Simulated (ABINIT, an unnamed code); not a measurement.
## How the form of the self-energy moves the gap of GeS2 (P4_2/nmc)

How much does the gap of GeS2 (P4_2/nmc) depend on the approximation to the self-energy?

Program: ABINIT 10.8.3. Level of theory: LDA and many-body steps on it, plane waves. Results are calculated unless marked as measured.

## Step 1: Starting point

Symmetry: P4_2/nmc, No. 137, tetragonal system. Conventional cell: a = 3.487 Å, b = 3.487 Å, c = 11.380 Å, α = 90.00°, β = 90.00°, γ = 90.00°. Ge has 4 S at 2.24 Å nearest. Nearest to S lie 2 Ge at 2.24 Å. Farther neighbours and most contacts between anions are not listed.

The cell and positions are those that the Materials Project relaxed with its own functionals (PBE, PBE+U or r2SCAN), kept fixed.

## Step 2: Empty states on the mesh, 4×4×1 mesh, 312 bands

This step: ABINIT 10.8.3; DFT, LDA, plane waves, norm-conserving pseudopotentials.

The sums over transitions need many empty states on a uniform mesh; this step solves for them.

Contents of run.abi:

```
acell 3*1.0 Angstrom
rprim 
  3.487349550000 0.000000000000 0.000000000000
  0.000000000000 3.487349550000 0.000000000000
  0.000000000000 0.000000000000 11.380426210000
ntypat 2
znucl 32 16
natom 6
typat 1 1 2 2 2 2
xred 
  0.000000000000 0.000000000000 0.500000000000
  0.500000000000 0.500000000000 -0.000000000000
  0.000000000000 0.500000000000 0.876543660000
  0.000000000000 0.500000000000 0.376543660000
  0.500000000000 0.000000000000 0.623456340000
  0.500000000000 0.000000000000 0.123456340000
pp_dirpath "pseudos"
pseudos "Ge.upf, S.upf"
ecut 56
ngkpt 4 4 1
nshiftk 1
shiftk 0 0 0
kptopt 1
chksymbreak 0
iscf -2
irdden 1
istwfk *1
nband 312
nbdbuf 28
tolwfr 1e-09
nstep 60
prtvol 0
indata_prefix "in"
outdata_prefix "out"
tmpdata_prefix "tmp"
```

Command:

```
$ OMP_NUM_THREADS=1 mpirun -n 4 abinit run.abi > log
```

Numbers of over 12 decimals in the logs are rounded to 6 here.

The program printed:

```text
.Version 10.8.3 of ABINIT. v10.8.2 released Aug 2026.

 Symmetries : space group P4_2/n m c (#137); Bravais tP (primitive tetrag.)
[... echo of the input left out ...]
== DATASET  1 ==================================================================
-   mpi_nproc: 4, omp_nthreads: 1 (-1 if OMP is not activated)

--- !DatasetInfo
iteration_state: {dtset: 1, }
dimensions: {natom: 6, nkpt: 6, mband: 312, nsppol: 1, nspinor: 1, nspden: 1, mpw: 18784, }
cutoff_energies: {ecut:  56.0, pawecutdg:  -1.0, }
[...]
3.11766    3.11766    3.11839    3.12317    3.16028    3.16590    3.18046    3.18062
   3.19138    3.19180    3.20896    3.22306    3.22442    3.22670    3.22969    3.23368
 prteigrs : prtvol=0 or 1, do not print more k-points.

== END DATASET(S) ==============================================================
================================================================================

 -outvars: echo values of variables after computation  --------
            nband         312
             nkpt           6
          spgroup         137
 [... the other variables as echoed above ...]

 Calculation completed.
```

Wall time 8.6 min (4 MPI ranks of Arm Neoverse V2, shared host); peak memory 1 GiB; 35 min of CPU time.

Numbers from this step:

```
gap                                                           : 0.8966 eV
k of the valence top                                          : 0.5, 0, 0
k of the conduction bottom                                    : 0, 0, 0
least direct gap                                              : 1.150 eV
k points computed                                             : 6
lowest point of the top converged band, above the valence top : 77.1429 eV
```

On this mesh the gap is 0.897 eV.

The density comes from a self-consistent run that is not shown.

## Step 3: Screening, 4×4×1 mesh, 136 bands, screening to 141.5 eV

The RPA dielectric matrix is built and inverted for each q.

This step: RPA screening on LDA, plane waves, norm-conserving pseudopotentials.

Edit run.abi of step 2 so:

```diff
@@ -24,10 +24,11 @@
 chksymbreak 0
-iscf -2
-irdden 1
 istwfk *1
-nband 312
-nbdbuf 28
-tolwfr 1e-09
-nstep 60
-prtvol 0
+occopt 1
+irdwfk 1
+optdriver 3
+nband 136
+ecuteps 5.2
+inclvkb 2
+awtr 1
+symchi 1
 indata_prefix "in"
```

The program printed:

```text
.Version 10.8.3 of ABINIT. v10.8.2 released Aug 2026.

 Symmetries : space group P4_2/n m c (#137); Bravais tP (primitive tetrag.)
[... echo of the input left out ...]
== DATASET  1 ==================================================================
-   mpi_nproc: 4, omp_nthreads: 1 (-1 if OMP is not activated)

--- !DatasetInfo
iteration_state: {dtset: 1, }
dimensions: {natom: 6, nkpt: 6, mband: 136, nsppol: 1, nspinor: 1, nspden: 1, mpw: 18784, }
cutoff_energies: {ecut:  56.0, pawecutdg:  -1.0, }
electrons: {nelect:   6.80000000E+01, charge:   0.00000000E+00, occopt:   1.00000000E+00, tsmear:   1.00000000E-02, }

 SCREENING: Calculation of the susceptibility and dielectric matrices

 Based on a program developped by R.W. Godby, V. Olevano, G. Onida, and L. Reining.
 Incorporated in ABINIT by V. Olevano, G.-M. Rignanese, and M. Torrent.
.Using double precision arithmetic ; gwpc =  8

[... cell and pseudopotentials left out ...]
--------------------------------------------------------------------------------

 ==== K-mesh for the wavefunctions ====
 Number of points in the irreducible wedge :     6
[... list of points left out ...]
 Together with 16 symmetry operations and time-reversal symmetry
 yields    16 points in the full Brillouin Zone.

 ==== Q-mesh for the screening function ====
 Number of points in the irreducible wedge :     6
[... list of points left out ...]
 Together with 16 symmetry operations and time-reversal symmetry
 yields    16 points in the full Brillouin Zone.

 setmesh: FFT mesh size selected  =    30x   30x   96
          total number of points  =        86400

 vcoul_init : cutoff-mode = AUXILIARY_FUNCTION
 q-points for optical limit:   1
     1)      0.000010    0.000020    0.000030

- screening: taking advantage of time-reversal symmetry
- Maximum band index for partially occupied states nbvw = 34
- Remaining bands to be divided among processors   nbcw = 102
- Number of bands treated by each node ~25

 Number of electrons calculated from density =   68.0000; Expected =   68.0000
 average of density, n =  0.072805
 r_s =    1.4856
 omega_plasma =   26.0278 [eV]

 calculating chi0 at frequencies [eV] :
  1    0.000000E+00    0.000000E+00
  2    0.000000E+00    2.602777E+01

--------------------------------------------------------------------------------
  q-point number  1        q = ( 0.000000, 0.000000, 0.000000) [r.l.u.]
--------------------------------------------------------------------------------
[... chi0 elements left out ...]
 For q-point:  0.000010 0.000020 0.000030
  dielectric constant =   8.5053
  dielectric constant without local fields =   9.8822

  Average fulfillment of the sum rule on Im[epsilon] for q-point    1 :     40.45  [%]
[... wings left out ...]
  q-point number  2        q = ( 0.250000, 0.000000, 0.000000) [r.l.u.]
--------------------------------------------------------------------------------
[... chi0 elements left out ...]
  Average fulfillment of the sum rule on Im[epsilon] for q-point    2 :     41.44  [%]

 [... 4 further q-points ...]
```

Run time: 2.6 min. Hardware: 4 MPI ranks; peak memory 3.2 GiB; 10 min of CPU time.

This step gave:

```
ε∞ with local fields, on this mesh, along the program's q direction : 8.505
the same without local fields                                       : 9.882
plasma frequency                                                    : 26.03 eV
plane waves in the screening matrix                                 : 547
```

Local fields lower ε∞ by 14 %. On a Γ-centred mesh this coarse the value itself is usually too large, while a short band sum pulls it down.

## Step 4: G0W0, Godby-Needs plasmon pole

The self-energy is evaluated for the states that the input lists, and the levels follow from it, in one-shot runs by the linearised quasiparticle equation.

This step: G0W0 on LDA, plane waves, norm-conserving pseudopotentials.

Edit run.abi of step 3 so:

```diff
@@ -27,8 +27,17 @@
 irdwfk 1
-optdriver 3
+optdriver 4
 nband 136
+gwcalctyp 0
+ecutsigx 56
+symsigma 1
+nkptgw 2
+kptgw 
+  0.5000000000 0.0000000000 0.0000000000
+  0.0000000000 0.0000000000 0.0000000000
+bdgw 
+  33 36
+  33 36
 ecuteps 5.2
-inclvkb 2
-awtr 1
-symchi 1
+irdscr 1
+ppmodel 1
 indata_prefix "in"
```

The program printed:

```text
.Version 10.8.3 of ABINIT. v10.8.2 released Aug 2026.

 Symmetries : space group P4_2/n m c (#137); Bravais tP (primitive tetrag.)
[... echo of the input left out ...]
== DATASET  1 ==================================================================
-   mpi_nproc: 4, omp_nthreads: 1 (-1 if OMP is not activated)

--- !DatasetInfo
iteration_state: {dtset: 1, }
dimensions: {natom: 6, nkpt: 6, mband: 136, nsppol: 1, nspinor: 1, nspden: 1, mpw: 18784, }
cutoff_energies: {ecut:  56.0, pawecutdg:  -1.0, }
electrons: {nelect:   6.80000000E+01, charge:   0.00000000E+00, occopt:   1.00000000E+00, tsmear:   1.00000000E-02, }

 SIGMA: Calculation of the GW corrections

 Based on a program developped by R.W. Godby, V. Olevano, G. Onida, and L. Reining.
 Incorporated in ABINIT by V. Olevano, G.-M. Rignanese, and M. Torrent.
.Using double precision arithmetic ; gwpc =  8

[... cell and pseudopotentials left out ...]
--------------------------------------------------------------------------------

 ==== K-mesh for the wavefunctions ====
 Number of points in the irreducible wedge :     6
[... list of points left out ...]
 Together with 16 symmetry operations and time-reversal symmetry
 yields    16 points in the full Brillouin Zone.

 ==== Q-mesh for screening function ====
 Number of points in the irreducible wedge :     6
[... list of points left out ...]
 Together with 16 symmetry operations and time-reversal symmetry
 yields    16 points in the full Brillouin Zone.

 vcoul_init : cutoff-mode = AUXILIARY_FUNCTION
 q-points for optical limit:   1
     1)      0.000010    0.000020    0.000030
 setmesh: FFT mesh size selected  =    48x   48x  150
          total number of points  =       345600

 Number of electrons calculated from density =   68.0000; Expected =   68.0000
 average of density, n =  0.072805
 r_s =    1.4856
 omega_plasma =   26.0278 [eV]

 === KS Band Gaps ===
  >>>> For spin  1
   Minimum direct gap =   1.1505 [eV], located at k-point      :   0.0000  0.0000  0.0000
   Fundamental gap    =   0.8966 [eV], Top of valence bands at :   0.5000  0.0000  0.0000
                                       Bottom of conduction at :   0.0000  0.0000  0.0000
 SIGMA fundamental parameters:
 PLASMON POLE MODEL  1
 number of plane-waves for SigmaX                18657
 number of plane-waves for SigmaC and W            547
 number of plane-waves for wavefunctions         18657
 number of bands                                   136
 number of independent spin polarizations            1
 number of spinorial components                      1
 number of k-points in IBZ                           6
 number of q-points in IBZ                           6
 number of symmetry operations                      16
 number of k-points in BZ                           16
 number of q-points in BZ                           16
 number of frequencies for dSigma/dE                 9
 frequency step for dSigma/dE [eV]                0.25
 number of omega for Sigma on real axis              0
 max omega for Sigma on real axis  [eV]           0.00
 zcut for avoiding poles [eV]                     0.10

 EPSILON^-1 parameters (SCR file):
 dimension of the eps^-1 matrix on file            547
 dimension of the eps^-1 matrix used               547
 number of plane-waves for wavefunctions         18657
 number of bands                                   136
 number of q-points in IBZ                           6
 number of frequencies                               2
 number of real frequencies                          1
 number of imag frequencies                          1

 matrix elements of self-energy operator (all in [eV])

 Perturbative Calculation

--- !SelfEnergy_ee
iteration_state: {dtset: 1, }
kpoint     : [   0.500,    0.000,    0.000, ]
spin       : 1
KS_gap     :    1.478
QP_gap     :    3.104
Delta_QP_KS:    1.626
data: !SigmaeeData |
     Band     E0 <VxcDFT>   SigX SigC(E0)      Z dSigC/dE  Sig(E)    E-E0       E
       33   3.242 -13.249 -16.625   2.604   0.767  -0.304 -13.840  -0.592   2.650
       34   3.242 -13.249 -16.625   2.604   0.767  -0.304 -13.840  -0.592   2.650
       35   4.720 -13.253  -8.675  -3.273   0.792  -0.262 -12.219   1.034   5.754
       36   4.720 -13.253  -8.675  -3.273   0.792  -0.262 -12.219   1.034   5.754

--- !SelfEnergy_ee
iteration_state: {dtset: 1, }
kpoint     : [   0.000,    0.000,    0.000, ]
spin       : 1
KS_gap     :    1.151
QP_gap     :    2.716
Delta_QP_KS:    1.565
data: !SigmaeeData |
     Band     E0 <VxcDFT>   SigX SigC(E0)      Z dSigC/dE  Sig(E)    E-E0       E
       33   2.988 -13.335 -16.501   2.456   0.768  -0.302 -13.881  -0.545   2.443
       34   2.988 -13.335 -16.501   2.456   0.768  -0.302 -13.881  -0.545   2.443
       35   4.139 -13.112  -8.603  -3.224   0.793  -0.260 -12.092   1.020   5.159
       36   4.923 -11.569  -6.819  -3.537   0.806  -0.240 -10.590   0.979   5.902

== END DATASET(S) ==============================================================
================================================================================

 -outvars: echo values of variables after computation  --------
           etotal      0.0000000000E+00
            nband         136
             nkpt           6
          spgroup         137
 [... the other variables as echoed above ...]

 Calculation completed.
```

The job ended after 32 s (4 MPI ranks; peak memory 2.6 GiB; 2.1 min of CPU time).

Numbers from this step:

```yaml
g0w0_gap_on_the_points_computed: 2.509 eV
starting_gap_on_the_mesh: 0.8966 eV
k_of_the_valence_top: 0.5, 0, 0
k_of_the_conduction_bottom: 0, 0, 0
z_at_the_valence_top: 0.767
z_at_the_conduction_bottom: 0.793
least_direct_g0w0_gap_on_the_computed_points: 2.716 eV
```

The gap on the mesh goes from 0.90 eV to 2.51 eV, a correction of +1.61 eV.

(Part 1 of 2 ends here.)

[Paths, hosts, dates, memory and timing lines, banners, echoed tables and standing remarks are left out of the program output.]

[Logs are printed without paths, hosts, clocks, repeated set-up lines and the standing remarks that a program may print on its own settings, such as how far it seeks lower states.]

[Runs of the session that timed out or met a known fault of the program may be left out.]

[Hosts, paths, dates, database ids (printed as entryN), source tags and the programs' standing remarks are cut or masked in the printed files.]

[G0W0 gaps are taken among the corrected bands and points alone; a level outside them can change the order at an edge.]

[Where the unnamed code stands beside ABINIT at settings called matched, ABINIT's density can come from a denser mesh and the files from another edition; pairs whose starting gaps differed by over 0.03 eV were left out, so agreement reads better than it is.]
